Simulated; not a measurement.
Records of electronic-structure calculations.

```cif
data_te2pt
_symmetry_space_group_name_H-M 'P-3m1'
_symmetry_Int_Tables_number 164
_cell_length_a 4.0915
_cell_length_b 4.0915
_cell_length_c 5.3537
_cell_angle_alpha 90.000
_cell_angle_beta 90.000
_cell_angle_gamma 120.000
_cell_volume 77.62
loop_
_atom_site_label
_atom_site_type_symbol
_atom_site_symmetry_multiplicity
_atom_site_Wyckoff_symbol
_atom_site_fract_x
_atom_site_fract_y
_atom_site_fract_z
_atom_site_occupancy
Te1 Te 2 d 0.33333 0.66667 0.25423 1
Pt1 Pt 1 a 0.00000 0.00000 0.00000 1
_calc_subject 'Electron–phonon scattering in Te2Pt (P-3m1)'
_calc_method 'DFT PBE, scalar-relativistic, plane waves, PAW; PAW set soft_1'
_calc_program 'unnamed code'
_calc_settings_of_one_run 'cutoff 420 eV, 15×15×9 k-mesh, Methfessel-Paxton occupations, smearing width 0.2 eV, 24×24×16 scattering mesh, 3×3×3 q-mesh, PAW set soft 1'
_calc_cost '8 runs, 3.8 min in all on 1 × NVIDIA GB200 with 16 threads of Arm Neoverse V2, shared host (the runs of this entry)'
_calc_notes 'The program’s warnings: phonon interpolation lacks quadrupole term. No spin–orbit coupling, which matters for Pt. By the run’s own test, which takes the component that moves most, the resistivity at 300 K moves by 9 % between its two finest scattering meshes, so it is not converged. In the run quoted no mode is imaginary at the wavevectors of the 3×3×3 mesh; wavevectors off that mesh are interpolated. Only scattering by harmonic phonons counts; impurities, grain boundaries and thermal expansion are left out.'
_calc_run 'PBE, q 3×3×3, k 15×15×9, scattering 24×24×16'
_calc_coupling_constant_lambda '0.364'
_calc_log_mean_phonon_energy_omega_log '10.9 meV'
_calc_states_at_the_fermi_level '0.669 states/eV/spin/cell'
_calc_resistivity_at_300_k '24.1, 24.1, 26.5 μΩ cm (xx, yy, zz)'
_calc_drude_plasma_energy '4.27, 4.27, 4.02 eV (xx, yy, zz)'
_calc_resistivity_times_mean_free_path '18.4, 18.4, 19.4 × 10⁻¹⁶ Ω m² (xx, yy, zz)'
_calc_hall_coefficient_at_300_k '-61, -61, -58 (field along x, y, z) × 10⁻¹¹ m³/C'
_calc_change_between_its_two_finest_scattering_meshes 'λ 6 %, resistivity at 300 K 9 %'
_calc_time_of_that_run '96 s'
```

[Logs are printed without paths, hosts, clocks, repeated set-up lines and the standing remarks that a program may print on its own settings, such as how far it seeks lower states.]

[Hosts, paths, dates, database ids (printed as entryN), source tags and the programs' standing remarks are cut or masked in the printed files.]
